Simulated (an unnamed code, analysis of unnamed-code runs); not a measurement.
# SrCl2 (Fm-3m): V_Cl, q = +1, part 2 of 2

Wanted: the geometry of V_Cl at charge +1 in SrCl2 (Fm-3m), and the states that it brings. We take a cell of 48 host atoms with 1 Cl taken out.

unnamed code; plane-wave PAW DFT, PBE; relaxation and single points of a defect supercell at fixed charge in a uniform background.

So far: The starting structure; Relaxation, PBE.

## 3. Single point on the relaxed structure

Level of this step: plane-wave PAW DFT, PBE; single point of a charged defect supercell on the structure relaxed with PBE (unnamed code).

This run also reports how far each state near the gap is spread.

qp1.point/input.yaml reads:

```yaml
crystal:
  checkpoint: "../qp1.relax_smeared.run"
  host: checkpoint
total_charge: 1
basis:
  ecutwfc: 420
  xc_grid: 2
hamiltonian:
  xc: pbe
kpoints:
  mp_grid: { grid: [1, 1, 1] }
scf:
  occupations: { method: fermi_dirac, width: 0.01 }
  max_iter: 60
output:
  forces: true
  eigenvalues: true
  charged_corrections:
    epsilon: 2.88
    static_epsilon: 8.52
    defect_position: [0.5, 0.5, 0.25]
  eigenstates: { localisation: true }
  populations: true
  band_densities: [{ bands: [v1, v1] }, { bands: [c1, c1] }]
  write_density: true
  write_potential: true
  volumetric_format: npy
checkpoint:
  read: "../qp1.relax_smeared.run"
  write: "../qp1.point.run"
  compress: false
  write_wavefunctions: false
  write_every: 100000
```

The run is started by

```console
> dft run input.yaml --threads 4 --pin off --max-ram 7536MiB --backend cpu --events-out ev --progress --plain --runs-dir out
```

Numbers of over 12 decimals in the logs are rounded to 6 here.

What it wrote:

```text
[...]
crystal.checkpoint: the structure is that of <dir>, a `relax` run, at its step 5: its result, under pbe at a charge of 1 e; 47 atoms read, 0 with a starting moment; crystal.structure_sha256 for this input is
[...]
Crystal: 47 atoms, lattice volume = 1394.925 Å³
Basis set: ecut = 420 eV, 27211 PW (Γ), exchange–correlation on 180×180×180 points (8 copies of the dense FFT grid, shifted against one another)
Bands: 235, of which v1, the nominal top of the filled ones, is band 188 counted from 1 (187 counted from 0)
Symmetry: 1 space group operations
[...]
k-points: 1
[...]
SCF iter   1: F=—  HF=-90295.101220 eV  |F-HF|=—  |Δ(HF+E_count)|=         —  Δρ=1.77e-6  dr2=6.16e-8  ethr=5.18e-11  ⟨swp⟩=4.0  Hψ=588  notcnv=0
[...]
SCF iter   2: F=-90295.101220 eV  HF=-90295.101220 eV  |F-HF|=5.67e-8  |Δ(HF+E_count)|=   6.58e-8  Δρ=1.10e-6  dr2=2.85e-8  ethr=1.64e-11  ⟨swp⟩=9.0  Hψ=1513  notcnv=0
SCF 1 converged in 2 iterations: F = -90295.101220 eV  dr2 = 2.85e-8
[...]
SCF converged after 2 iterations
Free energy (F): -90295.101220 eV
[...]
Internal energy: -90295.101220 eV  (E = F + TS)
E sigma→0 (E₀):  -90295.101220 eV
Fermi energy:    5.206891 eV
[...]
--- Forces (eV/Å), atoms counted from 1 ---
  atom   1  Sr     0.00054005     0.00059080     0.00001613
  atom   2  Sr     0.00062609     0.00005519     0.00069287
  [... 4 atoms left out ...]
  atom   7  Sr     0.00128327    -0.00128118    -0.00124404
  [... 2 atoms left out ...]
  atom  10  Sr    -0.00131300     0.00129244    -0.00125659
  atom  11  Sr    -0.00138995    -0.00137241     0.00149253
  [... 4 atoms left out ...]
  atom  16  Sr     0.00134950     0.00133196     0.00143245
  [... 20 atoms left out ...]
  atom  37  Cl     0.00007381    -0.00003282    -0.00065135
  atom  38  Cl    -0.00013376    -0.00038492    -0.00013570
  [... 2 atoms left out ...]
  atom  41  Cl    -0.00028336    -0.00025921    -0.00020881
  [... 1 atom left out ...]
  atom  43  Cl     0.00037280    -0.00004593     0.00000389
  [... 2 atoms left out ...]
  atom  46  Cl     0.00011980     0.00074136    -0.00009189
  atom  47  Cl    -0.00008493    -0.00005229     0.00018914
  max |Σ_I F_I| component: 2.90e-6 eV/Å
--- Charged-cell corrections in eV (Makov–Payne, q = +1.000 e, ε = 2.880 of the electrons, 8.520 with the ions) ---
[...]
E_corr1          = +0.646267  (monopole, q²α_M/2εL)
  F Makov-Payne    = n/a  (the rows are of the electrons' constant alone; dft place-levels tells what screens the charge)
[...]
--- Band table (eV) ---
[...]
--- Löwdin populations: 47 sites ---
  site symbol       q [e]
     0     Sr      8.3468
     1     Sr      8.3468
  [... 4 atoms left out ...]
     6     Sr      8.3375
  [... 2 atoms left out ...]
     9     Sr      8.3375
    10     Sr      8.3375
  [... 4 atoms left out ...]
    15     Sr      8.3375
  [... 20 atoms left out ...]
    36     Cl      7.7325
    37     Cl      7.7324
  [... 2 atoms left out ...]
    40     Cl      7.7324
  [... 1 atom left out ...]
    42     Cl      7.7324
  [... 2 atoms left out ...]
    45     Cl      7.7324
    46     Cl      7.7324
  spilling = 0.007791 (of n_electrons = 376.000000)
--- Band densities, each state counted as filled ---
  window                                       electrons  max residual (eV)  cut levels
  bands: [v1, v1]                               2.000000             2.2e-9           1
  bands: [c1, c1]                               2.000000             4.0e-4           0
```

Elapsed: 3.5 s, on 4 threads of Intel Xeon 6975P-C (Granite Rapids), shared host; peak memory 1.5 GiB.

From eigenstates.tsv, first k-point; energies on the run's zero. The participation number counts the atoms that a state is spread over, of 47; bands count from 0.

| spin | band | energy (eV) | occupation | participation | largest share on | share |
| --- | --- | --- | --- | --- | --- | --- |
| both | 182 | 2.522 | 2.00 | 20.1 | Cl39 | 0.08 |
| both | 183 | 2.522 | 2.00 | 21.3 | Cl31 | 0.07 |
| both | 184 | 2.522 | 2.00 | 24.9 | Cl36 | 0.06 |
| both | 185 | 2.685 | 2.00 | 27.1 | Cl39 | 0.05 |
| both | 186 | 2.685 | 2.00 | 27.0 | Cl33 | 0.05 |
| both | 187 | 2.685 | 2.00 | 27.5 | Cl39 | 0.05 |
| both | 188 | 7.718 | 0.00 | 36.3 | Cl37 | 0.05 |
| both | 189 | 8.280 | 0.00 | 39.8 | Sr8 | 0.05 |
| both | 190 | 8.280 | 0.00 | 40.4 | Sr6 | 0.05 |
| both | 191 | 8.280 | 0.00 | 39.6 | Sr3 | 0.04 |
| both | 192 | 8.622 | 0.00 | 29.6 | Sr11 | 0.06 |

Under PBE at the zone centre alone, the highest filled state is spread over 27 of 47 atoms, and the lowest empty one, 5.03 eV above it, is spread over 36 of 47 atoms.

Valence electrons by atom (Löwdin), nearest atoms first, with the excess over far atoms of the same element, which can also hold differences between inequivalent host sites (the log counts sites from 0):

| atom | distance from the centre (Å) | electrons | excess |
| --- | --- | --- | --- |
| Cl46 | 3.22 | 7.732 | 0.006 |
| Cl47 | 3.22 | 7.732 | 0.006 |
| Cl41 | 3.22 | 7.732 | 0.006 |
| Cl43 | 3.23 | 7.732 | 0.006 |
| Cl37 | 3.23 | 7.732 | 0.006 |
| Cl38 | 3.23 | 7.732 | 0.006 |
| Sr16 | 3.31 | 8.337 | -0.009 |
| Sr10 | 3.31 | 8.337 | -0.009 |

Smooth density of the highest filled band in the ac plane at fractional y = 0.500, through the centre, with atoms of Sr and Cl within 0.45 Å of it.

Values in units of 1e-2 Å⁻³, 13 rows by 16 columns, each cell a mean:
```
0.0 0.0 0.0 0.1 0.4 0.2 0.0 0.0 0.0 0.0 0.3 0.9 1.2 0.2 0.0 0.0
0.1 0.0 0.0 0.0 0.0 0.0 0.0 0.0 0.1 0.0 0.0 0.2 0.1 0.0 0.0 0.0
0.4 0.1 0.0 0.0 0.0 0.0 0.0 0.2 0.4 0.2 0.0 0.0 0.0 0.0 0.1 0.8
1.1 0.3 0.0 0.0 0.0 0.0 0.1 0.6 0.5 0.2 0.0 0.0 0.0 0.0 0.2 0.5
0.2 0.0 0.0 0.0 0.0 0.0 0.1 0.2 0.1 0.0 0.0 0.0 0.0 0.0 0.0 0.1
0.0 0.0 0.1 0.6 0.6 0.2 0.0 0.0 0.0 0.0 0.1 0.4 0.1 0.0 0.0 0.0
0.0 0.0 0.4 1.2 1.2 0.3 0.0 0.0 0.0 0.0 0.4 1.0 0.7 0.2 0.0 0.0
0.0 0.0 0.1 0.5 0.4 0.0 0.0 0.0 0.0 0.0 0.1 0.5 0.6 0.1 0.0 0.0
0.3 0.1 0.0 0.0 0.0 0.0 0.0 0.0 0.0 0.0 0.0 0.0 0.0 0.0 0.0 0.2
0.5 0.1 0.1 0.0 0.0 0.0 0.0 0.0 0.0 0.0 0.0 0.0 0.0 0.0 0.2 0.5
0.2 0.0 0.0 0.0 0.0 0.0 0.0 0.0 0.0 0.0 0.0 0.0 0.0 0.0 0.2 0.5
0.0 0.0 0.0 0.1 0.3 0.0 0.0 0.0 0.0 0.0 0.0 0.1 0.2 0.1 0.0 0.0
0.0 0.0 0.0 0.5 0.6 0.4 0.1 0.0 0.0 0.0 0.2 1.1 0.9 0.3 0.0 0.0
```
Columns run along a (12.2 Å), rows up along c (12.2 Å). Atoms in or near the plane, at fractional coordinates: Sr at (0.00, 0.50), Sr at (0.23, 0.25), Sr at (0.50, 0.98), Sr at (0.75, 0.75), Cl at (0.00, 0.75), Cl at (0.24, 0.50), Cl at (0.75, 0.99), Cl at (0.98, 0.25), Cl at (0.27, 0.02), Cl at (0.50, 0.74), Cl at (0.73, 0.48).

Smooth density of the lowest empty band in the ac plane at fractional y = 0.500, through the centre, with atoms of Sr and Cl within 0.45 Å of it.

Ten steps, logarithmic in the rise over the least value, from '0' (0.01 × 1e-2 Å⁻³) to '9' (1.31 × 1e-2 Å⁻³), each cell a mean:
```
5666664236630137876321057665034455
5666776532223224566543035531344555
5566777655544556776554322234444444
2245676665555566554334455544444432
6523566665555542455303554222133125
6741455555555316777503423675132167
7732455555554127656223237763453256
4213455554443104431244324346665324
2234444443333322234555545667776543
2224443210023445555555555566777764
5414431355303455666655422235677653
7424404666503556666654277542566547
5245305766324566677663598772455367
2455303552145667778774488852454233
3444332001356778888887533234555433
1113454212367889999998766555555431
6623565376489999999999877666554325
7734775685799999999999877666553145
7525764774899999999998876666542267
3246643545889999999998776655542145
3455541024567899999987665554443212
5555542046645789999876544222233444
5555541589973578876544312443024455
5556541577982354577511046666114455
```
Columns run along a (12.2 Å), rows up along c (12.2 Å). Atoms in or near the plane, at fractional coordinates: Sr at (0.00, 0.50), Sr at (0.23, 0.25), Sr at (0.50, 0.98), Sr at (0.75, 0.75), Cl at (0.00, 0.75), Cl at (0.24, 0.50), Cl at (0.75, 0.99), Cl at (0.98, 0.25), Cl at (0.27, 0.02), Cl at (0.50, 0.74), Cl at (0.73, 0.48).

Valence density in the ac plane at fractional y = 0.500, through the centre, with atoms of Sr and Cl within 0.45 Å of it. It is the smooth field of the valence electrons, not physical close to the nuclei.

Ten even steps from '0' (0.0 e/Å³) to '9' (2.5 e/Å³), each cell a mean:
```
0000001455410028879410146354100000
0000000111000026874100134431000000
0000000000000001210000001100000000
1110000000000000001000000011000000
5531000000000001244210003675200014
2641000000000014546410038898300255
5520000000000026436310159895100255
3100000000000024542100025531000134
0000000000000001110000000000000000
1100000011100000000000000000000000
8731001355310000000000012331000025
8941014535510000000000145563100279
9620025546310000000000363363000389
3100013442000000000001255521000144
0000000100000000000000111100000000
1100000111000000000000000000000001
5420002676300000000000000000000135
4620028889400000000000000000000363
5410049996100000000000000000001464
2100024531000000000000000000001233
0000000000000000000000000000000000
0000000013321000000000000011000000
0000000355652000233200002443100000
0000001552641014899510136455200000
```
Columns run along a (12.2 Å), rows up along c (12.2 Å). Atoms in or near the plane, at fractional coordinates: Sr at (0.00, 0.50), Sr at (0.23, 0.25), Sr at (0.50, 0.98), Sr at (0.75, 0.75), Cl at (0.00, 0.75), Cl at (0.24, 0.50), Cl at (0.75, 0.99), Cl at (0.98, 0.25), Cl at (0.27, 0.02), Cl at (0.50, 0.74), Cl at (0.73, 0.48).

From the caveats of place-levels on the PBE run of this state at the zone centre alone, each cut to its opening words:

- charge +1: it parts from the run at its places by a charge that spreads by about 2.5 Å along one vector (1.7 Å or more is wide), by its potential at epsilon 2.88, taken [...]
- charge +1: its only k-point is the zone centre, where a defect's energies can be off by tenths of an eV or more
- charge +1: its alignment with the host at atomic sites is doubtful: the mean over the far sites moves by -0.2731 eV from their farther parts to their nearer, more than [...]

## 4. Results

```yaml
charge: +1
total_moment: none, the run has no spin polarisation
energy_gained_in_the_first_finished_relaxation_of_this_state_as_set_up: 1.24 eV, from the randomly displaced start
largest_displacement_from_the_ideal_sites: 0.29 Å
atoms_nearest_to_the_centre: Cl 3.22, Cl 3.22, Cl 3.22, Cl 3.23, Cl 3.23, Cl 3.23 Å
highest_filled_state_at_the_first_k_point: spread over 27 of 47 atoms
lowest_empty_state_at_the_first_k_point: 5.03 eV above it, spread over 36 of 47 atoms
```

At charge +1 the cell relaxes by 1.24 eV from its start (a figure that depends in part on that start) in its first finished relaxation; after the last one (PBE) atoms stand up to 0.29 Å from the ideal sites; at the first k-point the highest filled state is spread over 27 of 47 atoms and the lowest empty one lies 5.03 eV above it. place-levels (PBE) holds charge +1 at 0 μB, and puts (+1/0) at 4.47 eV above the valence top, with a gap of 5.24 eV. The energy fell by 1.236 eV from the randomly displaced start; against the sites as typed, Cl46 ends farthest off, by 0.29 Å, once the mean shift is taken out. Against a neutral run at the same places, place-levels reads the difference in charge as wide (2.49 Å where it is widest against the cell, wide from 1.72 Å); the carrier so read can be that of either run. What this leaves open: sampling at the zone centre alone can move energies of charged and open-shell states by tenths of an eV or more in cells of this size; PBE makes the gap too small and tends to spread out bound carriers.

[Logs are printed without paths, hosts, clocks, repeated set-up lines and the standing remarks that a program may print on its own settings, such as how far it seeks lower states.]

[Hosts, paths, dates, database ids (printed as entryN), source tags and the programs' standing remarks are cut or masked in the printed files.]

[A defect's name tells the site on which it was built; relaxed atoms can leave that site.]

[For some hosts the program warned that the k-mesh of the response run may be too coarse for force constants and the static dielectric constant; such warnings are not shown here.]
